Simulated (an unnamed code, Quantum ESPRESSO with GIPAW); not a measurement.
# 31P and 19F NMR of KPF6, calculated

Wanted: NMR shieldings and quadrupolar couplings for each site of KPF6.

Program: Quantum ESPRESSO with GIPAW 8.0dev (patched build). Level of theory: DFT, PBEsol, plane-wave PAW (pslibrary 1.0.0 recipes), scalar-relativistic, GIPAW; a patched development version of the program. Results are calculated unless marked as measured.

## 1. The structure

It takes space group R-3m (No. 166, trigonal). Conventional cell: a = 5.147 Å, b = 5.147 Å, c = 14.010 Å, α = 90.00°, β = 90.00°, γ = 120.00°. Nearest to K lie 12 F at 2.93 Å. Nearest to P lie 6 F at 1.62 Å. Nearest to F lie 1 P at 1.62 Å and 2 K at 2.93 Å. Farther neighbours and most contacts between anions are not listed.

Structure file:

```cif
data_structure
_symmetry_space_group_name_H-M 'R-3m:H'
_symmetry_Int_Tables_number 166
_cell_length_a 5.1468
_cell_length_b 5.1468
_cell_length_c 14.0101
_cell_angle_alpha 90.000
_cell_angle_beta 90.000
_cell_angle_gamma 120.000
_cell_volume 321.40
loop_
_atom_site_label
_atom_site_type_symbol
_atom_site_symmetry_multiplicity
_atom_site_Wyckoff_symbol
_atom_site_fract_x
_atom_site_fract_y
_atom_site_fract_z
_atom_site_occupancy
K1 K 3 b 0.66667 0.33333 0.83333 1
P1 P 3 a 0.00000 0.00000 0.00000 1
F1 F 18 h 0.14859 0.85141 0.93309 1
```

The cell is a computed entry of the Materials Project; it need not be the form that is stable at ambient conditions.

This structure had its atoms relaxed beforehand (DFT, PBEsol, plane-wave PAW, default files (PAW set soft_2), scalar-relativistic, the unnamed code), starting from the database entry, since shieldings follow bond lengths closely.

## 2. The SCF step

GIPAW is a response on top of the ground state, so the wavefunctions come first. Their errors pass straight into the induced current, hence the tight threshold. No empty states are asked for: the response is solved without them. The mesh has a spacing of 0.37 Å⁻¹ at most. The PAW files were made with ld1.x from the pslibrary 1.0.0 recipes, with GIPAW reconstruction switched on (the recipe of F slightly mended, as the packaged one fails to give a sound file).

scf.in

```
&control
  calculation = 'scf'
  prefix = 'x'
  outdir = './tmp/'
  pseudo_dir = './'
/
&system
  ibrav = 0
  nat = 8
  ntyp = 3
  ecutwfc = 55
  ecutrho = 330
  nbnd = 28
/
&electrons
  conv_thr = 1.0d-10
  mixing_beta = 0.7
  electron_maxstep = 100
/
ATOMIC_SPECIES
  K 39.098 K.pbesol-spn-kjpaw_psl.1.0.0-gipaw.UPF
  P 30.974 P.pbesol-n-kjpaw_psl.1.0.0-gipaw.UPF
  F 18.998 F.pbesol-n-kjpaw_psl.1.0.0-gipaw.UPF
CELL_PARAMETERS angstrom
  2.57338440 1.48574418 4.67002581
  -2.57338440 1.48574418 4.67002581
  0.00000000 -2.97148835 4.67002581
ATOMIC_POSITIONS crystal
  K 0.50000000 0.50000000 0.50000000
  P 0.00000000 -0.00000000 0.00000000
  F 0.08168095 0.63591279 0.08168095
  F 0.08168095 0.08168095 0.63591279
  F 0.63591279 0.08168095 0.08168095
  F 0.36408721 0.91831905 0.91831905
  F 0.91831905 0.91831905 0.36408721
  F 0.91831905 0.36408721 0.91831905
K_POINTS automatic
  4 4 4 0 0 0
```

Launch:

```sh
mpirun -np 4 pw.x -nk 4 -in scf.in > scf.out
```

The log of the run:

```text
using ibrav=0 with symmetry is DISCOURAGED, use correct ibrav instead

     bravais-lattice index     =            0
     lattice parameter (alat)  =      10.4601  a.u.
     unit-cell volume          =     722.9626 (a.u.)^3
     number of atoms/cell      =            8
     number of atomic types    =            3
     number of electrons       =        56.00
     number of Kohn-Sham states=           28
     kinetic-energy cutoff     =      55.0000  Ry
     charge density cutoff     =     330.0000  Ry
     scf convergence threshold =      1.0E-10
     mixing beta               =       0.7000
     number of iterations used =            8  plain     mixing
     Exchange-correlation= SLA-PW-PSX-PSC
                           (   1   4  10   8   0   0   0)
[...]
K                 9.00    39.09800     K ( 1.00)
     P                 5.00    30.97400     P ( 1.00)
     F                 7.00    18.99800     F ( 1.00)

     12 Sym. Ops., with inversion, found
[...]
number of k points=    13
[...]
Dense  grid:    73167 G-vectors     FFT dimensions: (  64,  64,  64)

     Smooth grid:    39839 G-vectors     FFT dimensions: (  50,  50,  50)

     Check: negative core charge=   -0.000003

     Initial potential from superposition of free atoms

     starting charge      55.9813, renormalised to      56.0000
     Starting wfcs are   36 randomized atomic wfcs

     Self-consistent Calculation

     iteration #  1     ecut=    55.00 Ry     beta= 0.70
     Davidson diagonalization with overlap
     ethr =  1.00E-02,  avg # of iterations =  2.0

     total energy              =    -518.66594981 Ry
     estimated scf accuracy    <       0.76617993 Ry

     iteration #  2     ecut=    55.00 Ry     beta= 0.70
     Davidson diagonalization with overlap
     ethr =  1.37E-03,  avg # of iterations =  4.8

     total energy              =    -518.92322896 Ry
     estimated scf accuracy    <       0.59331191 Ry

     iteration #  3     ecut=    55.00 Ry     beta= 0.70
     Davidson diagonalization with overlap
     ethr =  1.06E-03,  avg # of iterations =  2.8

     total energy              =    -519.02030846 Ry
     estimated scf accuracy    <       0.00888414 Ry

[...]
total energy              =    -519.02815237 Ry
[...]
iteration #  9     ecut=    55.00 Ry     beta= 0.70
     Davidson diagonalization with overlap
     ethr =  2.04E-11,  avg # of iterations =  4.8

     total energy              =    -519.02815238 Ry
     estimated scf accuracy    <          5.2E-09 Ry

     iteration # 10     ecut=    55.00 Ry     beta= 0.70
     Davidson diagonalization with overlap
     ethr =  9.35E-12,  avg # of iterations =  3.7

     End of self-consistent calculation
     [one-electron energies left out]

!    total energy              =    -519.02815238 Ry
     total all-electron energy =     -3081.572238 Ry
     estimated scf accuracy    <          3.8E-11 Ry

     The total energy is the sum of the following terms:
     one-electron contribution =    -193.83510462 Ry
     hartree contribution      =     128.45957591 Ry
     xc contribution           =     -72.70715190 Ry
     ewald contribution        =    -221.96257594 Ry
     one-center paw contrib.   =    -158.98289583 Ry

     convergence has been achieved in  10 iterations
[...]
JOB DONE.
```

Run time: 23 s. Hardware: 4 MPI ranks of Arm Neoverse V2, shared host; peak memory 0.72 GiB.

It converged in 10 cycles to an estimated accuracy of 4e-11 Ry, on 13 irreducible k-points.

## 3. GIPAW: job nmr

A uniform field breaks periodicity, so gipaw.x applies it as a wave of small q and takes the limit. It solves for the first-order states, builds the induced current and gets the field at each nucleus by Biot–Savart; the PAW spheres add what the smooth waves miss near the nuclei. pawproj makes the reconstruction use the PAW data sets' own projectors.

nmr.in

```
&inputgipaw
  job = 'nmr'
  prefix = 'x'
  tmp_dir = './tmp/'
  restart_mode = 'from_scratch'
  verbosity = 'low'
  q_gipaw = 0.01
  spline_ps = .true.
  conv_threshold = 1.0d-14
  use_nmr_macroscopic_shape = .false.
  pawproj(1) = .true.
  pawproj(2) = .true.
  pawproj(3) = .true.
/
```

Launch:

```sh
mpirun -np 4 gipaw.x -in nmr.in > nmr.out
```

The log of the run:

```text
[banner, memory and clock lines left out]
[a note of our patched build left out]

     Parallelizing q-star over 1 images

     IMPORTANT: XC functional enforced from input :
     Exchange-correlation= PBESOL
                           (   1   4  10   8   0   0   0)
     Any further DFT definition will be discarded
     Please, verify this is what you really want

     Check: negative core charge=   -0.000003
[...]
projs nearly linearly dependent: l=0  n1,n2= 1, 2  s=  0.99583929
[...]
WARNING: some symmetry operations do not permute x, y and z, so the susceptibility and the shape term are
     wrong: all shieldings move alike (in wurtzite BN nosym gave 13 and 6 ppm more at 3 and 6 points an axis).
     Run pw.x with nosym, and raise the mesh until the susceptibility stays

     alpha_pv=     50.8990 eV

     spline_ps is .false., expect some extrapolation errors

     q-space interpolation up to    66.00 Rydberg

     GIPAW job: nmr
     NMR macroscopic correction: no
[...]
Computing the magnetic susceptibility     isolve=0    ethr=  0.1000E-13
     Starting from scratch
     k-point #    1 of    13      pool #  1    cpu time:       1.2
[...]
End of magnetic susceptibility calculation

     f-sum rule (1st term):
           -48.8754         -0.0000         -0.0000
             0.0000        -48.8754          0.0000
            -0.0000          0.0000        -48.8761

     f-sum rule (2nd term):
            -2.3638          0.0000          0.0000
            -0.0000         -2.3638          0.0000
             0.0000          0.0000         -2.3630

     f-sum rule (should be   -51.2226):
           -51.2392         -0.0000         -0.0000
             0.0000        -51.2392          0.0000
            -0.0000          0.0000        -51.2391

[... susceptibilities left out ...]
     Contributions to the NMR chemical shifts: -------------------------------

     Macroscopic shape contribution in ppm:                    0.00
             0.0000          0.0000          0.0000
             0.0000          0.0000          0.0000
             0.0000          0.0000          0.0000

     Core contribution in ppm:

     Atom  1  K   pos: (  0.000000  0.000000  1.265535)  core sigma:        1192.38
     Atom  2  P   pos: (  0.000000  0.000000  0.000000)  core sigma:         907.87
     Atom  3  F   pos: ( -0.257668  0.148764  0.674340)  core sigma:         305.83
     Atom  4  F   pos: ( -0.000000 -0.297529  0.674340)  core sigma:         305.83
     Atom  5  F   pos: (  0.257668  0.148764  0.674340)  core sigma:         305.83
     Atom  6  F   pos: ( -0.257668 -0.148764  1.856730)  core sigma:         305.83
     Atom  7  F   pos: ( -0.000000  0.297529  1.856730)  core sigma:         305.83
     Atom  8  F   pos: (  0.257668 -0.148764  1.856730)  core sigma:         305.83

     Bare contribution in ppm:

     Atom  1  K   pos: (  0.000000  0.000000  1.265535)  bare sigma:         127.66
[...]
Atom  2  P   pos: (  0.000000  0.000000  0.000000)  bare sigma:         -36.82
[...]
Atom  3  F   pos: ( -0.257668  0.148764  0.674340)  bare sigma:          73.41
[...]
Atom  4  F   pos: ( -0.000000 -0.297529  0.674340)  bare sigma:          73.41
[...]
Atom  5  F   pos: (  0.257668  0.148764  0.674340)  bare sigma:          73.41
[...]
Atom  6  F   pos: ( -0.257668 -0.148764  1.856730)  bare sigma:          73.41
[...]
Atom  7  F   pos: ( -0.000000  0.297529  1.856730)  bare sigma:          73.41
[...]
Atom  8  F   pos: (  0.257668 -0.148764  1.856730)  bare sigma:          73.41
[...]
Diamagnetic contribution in ppm:

     Atom  1  K   pos: (  0.000000  0.000000  1.265535)  dia sigma:          -3.49
[...]
Atom  2  P   pos: (  0.000000  0.000000  0.000000)  dia sigma:          -1.93
[...]
Atom  3  F   pos: ( -0.257668  0.148764  0.674340)  dia sigma:          43.13
[...]
Atom  4  F   pos: ( -0.000000 -0.297529  0.674340)  dia sigma:          43.13
[...]
Atom  5  F   pos: (  0.257668  0.148764  0.674340)  dia sigma:          43.13
[...]
Atom  6  F   pos: ( -0.257668 -0.148764  1.856730)  dia sigma:          43.13
[...]
Atom  7  F   pos: ( -0.000000  0.297529  1.856730)  dia sigma:          43.13
[...]
Atom  8  F   pos: (  0.257668 -0.148764  1.856730)  dia sigma:          43.13
[...]
Paramagnetic contribution in ppm:

     Atom  1  K   pos: (  0.000000  0.000000  1.265535)  para sigma:        -173.53
[...]
Atom  2  P   pos: (  0.000000  0.000000  0.000000)  para sigma:        -494.14
[...]
Atom  3  F   pos: ( -0.257668  0.148764  0.674340)  para sigma:          91.00
[...]
Atom  4  F   pos: ( -0.000000 -0.297529  0.674340)  para sigma:          91.00
[...]
Atom  5  F   pos: (  0.257668  0.148764  0.674340)  para sigma:          91.00
[...]
Atom  6  F   pos: ( -0.257668 -0.148764  1.856730)  para sigma:          91.00
[...]
Atom  7  F   pos: ( -0.000000  0.297529  1.856730)  para sigma:          91.00
[...]
Atom  8  F   pos: (  0.257668 -0.148764  1.856730)  para sigma:          91.00
[...]
Paramagnetic US occ-occ contribution in ppm:

     Atom  1  K   pos: (  0.000000  0.000000  1.265535)  para_oo sigma:          -0.47
[...]
Atom  2  P   pos: (  0.000000  0.000000  0.000000)  para_oo sigma:          -2.81
[...]
Atom  3  F   pos: ( -0.257668  0.148764  0.674340)  para_oo sigma:          -3.71
[...]
Atom  4  F   pos: ( -0.000000 -0.297529  0.674340)  para_oo sigma:          -3.71
[...]
Atom  5  F   pos: (  0.257668  0.148764  0.674340)  para_oo sigma:          -3.71
[...]
Atom  6  F   pos: ( -0.257668 -0.148764  1.856730)  para_oo sigma:          -3.71
[...]
Atom  7  F   pos: ( -0.000000  0.297529  1.856730)  para_oo sigma:          -3.71
[...]
Atom  8  F   pos: (  0.257668 -0.148764  1.856730)  para_oo sigma:          -3.71
[...]
Paramagnetic US L_R Q_R contribution in ppm:

     Atom  1  K   pos: (  0.000000  0.000000  1.265535)  para_lq sigma:         105.20
[...]
Atom  2  P   pos: (  0.000000  0.000000  0.000000)  para_lq sigma:          11.38
[...]
Atom  3  F   pos: ( -0.257668  0.148764  0.674340)  para_lq sigma:        -312.98
[...]
Atom  4  F   pos: ( -0.000000 -0.297529  0.674340)  para_lq sigma:        -312.98
[...]
Atom  5  F   pos: (  0.257668  0.148764  0.674340)  para_lq sigma:        -312.98
[...]
Atom  6  F   pos: ( -0.257668 -0.148764  1.856730)  para_lq sigma:        -312.98
[...]
Atom  7  F   pos: ( -0.000000  0.297529  1.856730)  para_lq sigma:        -312.98
[...]
Atom  8  F   pos: (  0.257668 -0.148764  1.856730)  para_lq sigma:        -312.98
[...]
Total NMR chemical shifts in ppm: ---------------------------------------
     (adopting the Simpson convention for anisotropy and asymmetry)-----------

     Atom  1  K   pos: (  0.000000  0.000000  1.265535)  Total sigma:        1247.75
          1249.6587          0.0000         -0.0000
            -0.0000       1249.6587          0.0000
            -0.0000          0.0000       1243.9295

     K       1    anisotropy:     -5.73    eta:    0.0000
[...]
Atom  2  P   pos: (  0.000000  0.000000  0.000000)  Total sigma:         383.55
           383.1040          0.0000          0.0000
            -0.0000        383.1040          0.0000
             0.0000          0.0000        384.4398

     P       2    anisotropy:      1.34    eta:    0.0000
[...]
Atom  3  F   pos: ( -0.257668  0.148764  0.674340)  Total sigma:         196.67
           228.2715        -55.4992        -80.8919
           -55.4992        164.1866         46.7029
           -80.2827         46.3512        197.5485

     F       3    anisotropy:    195.70    eta:    0.0109
[...]
Atom  4  F   pos: ( -0.000000 -0.297529  0.674340)  Total sigma:         196.67
[... its tensor is left out ...]
     Atom  5  F   pos: (  0.257668  0.148764  0.674340)  Total sigma:         196.67
[... its tensor is left out ...]
     Atom  6  F   pos: ( -0.257668 -0.148764  1.856730)  Total sigma:         196.67
[... its tensor is left out ...]
     Atom  7  F   pos: ( -0.000000  0.297529  1.856730)  Total sigma:         196.67
[... its tensor is left out ...]
     Atom  8  F   pos: (  0.257668 -0.148764  1.856730)  Total sigma:         196.67
[... its tensor is left out ...]
```

It took 4.8 min on 4 MPI ranks; peak memory 0.48 GiB; 19 min of CPU time.

(Continued in part 2 of 2.)

[Banner, clock, file and message-heading lines were taken out of the pw.x and gipaw.x logs.]

[Logs are printed without paths, hosts, clocks, repeated set-up lines and the standing remarks that a program may print on its own settings, such as how far it seeks lower states.]

[Hosts, paths, dates, database ids (printed as entryN), source tags and the programs' standing remarks are cut or masked in the printed files.]

[Where no reference line passes its bar on scatter, no shift is given, so a measured shift of this compound may stand uncompared.]
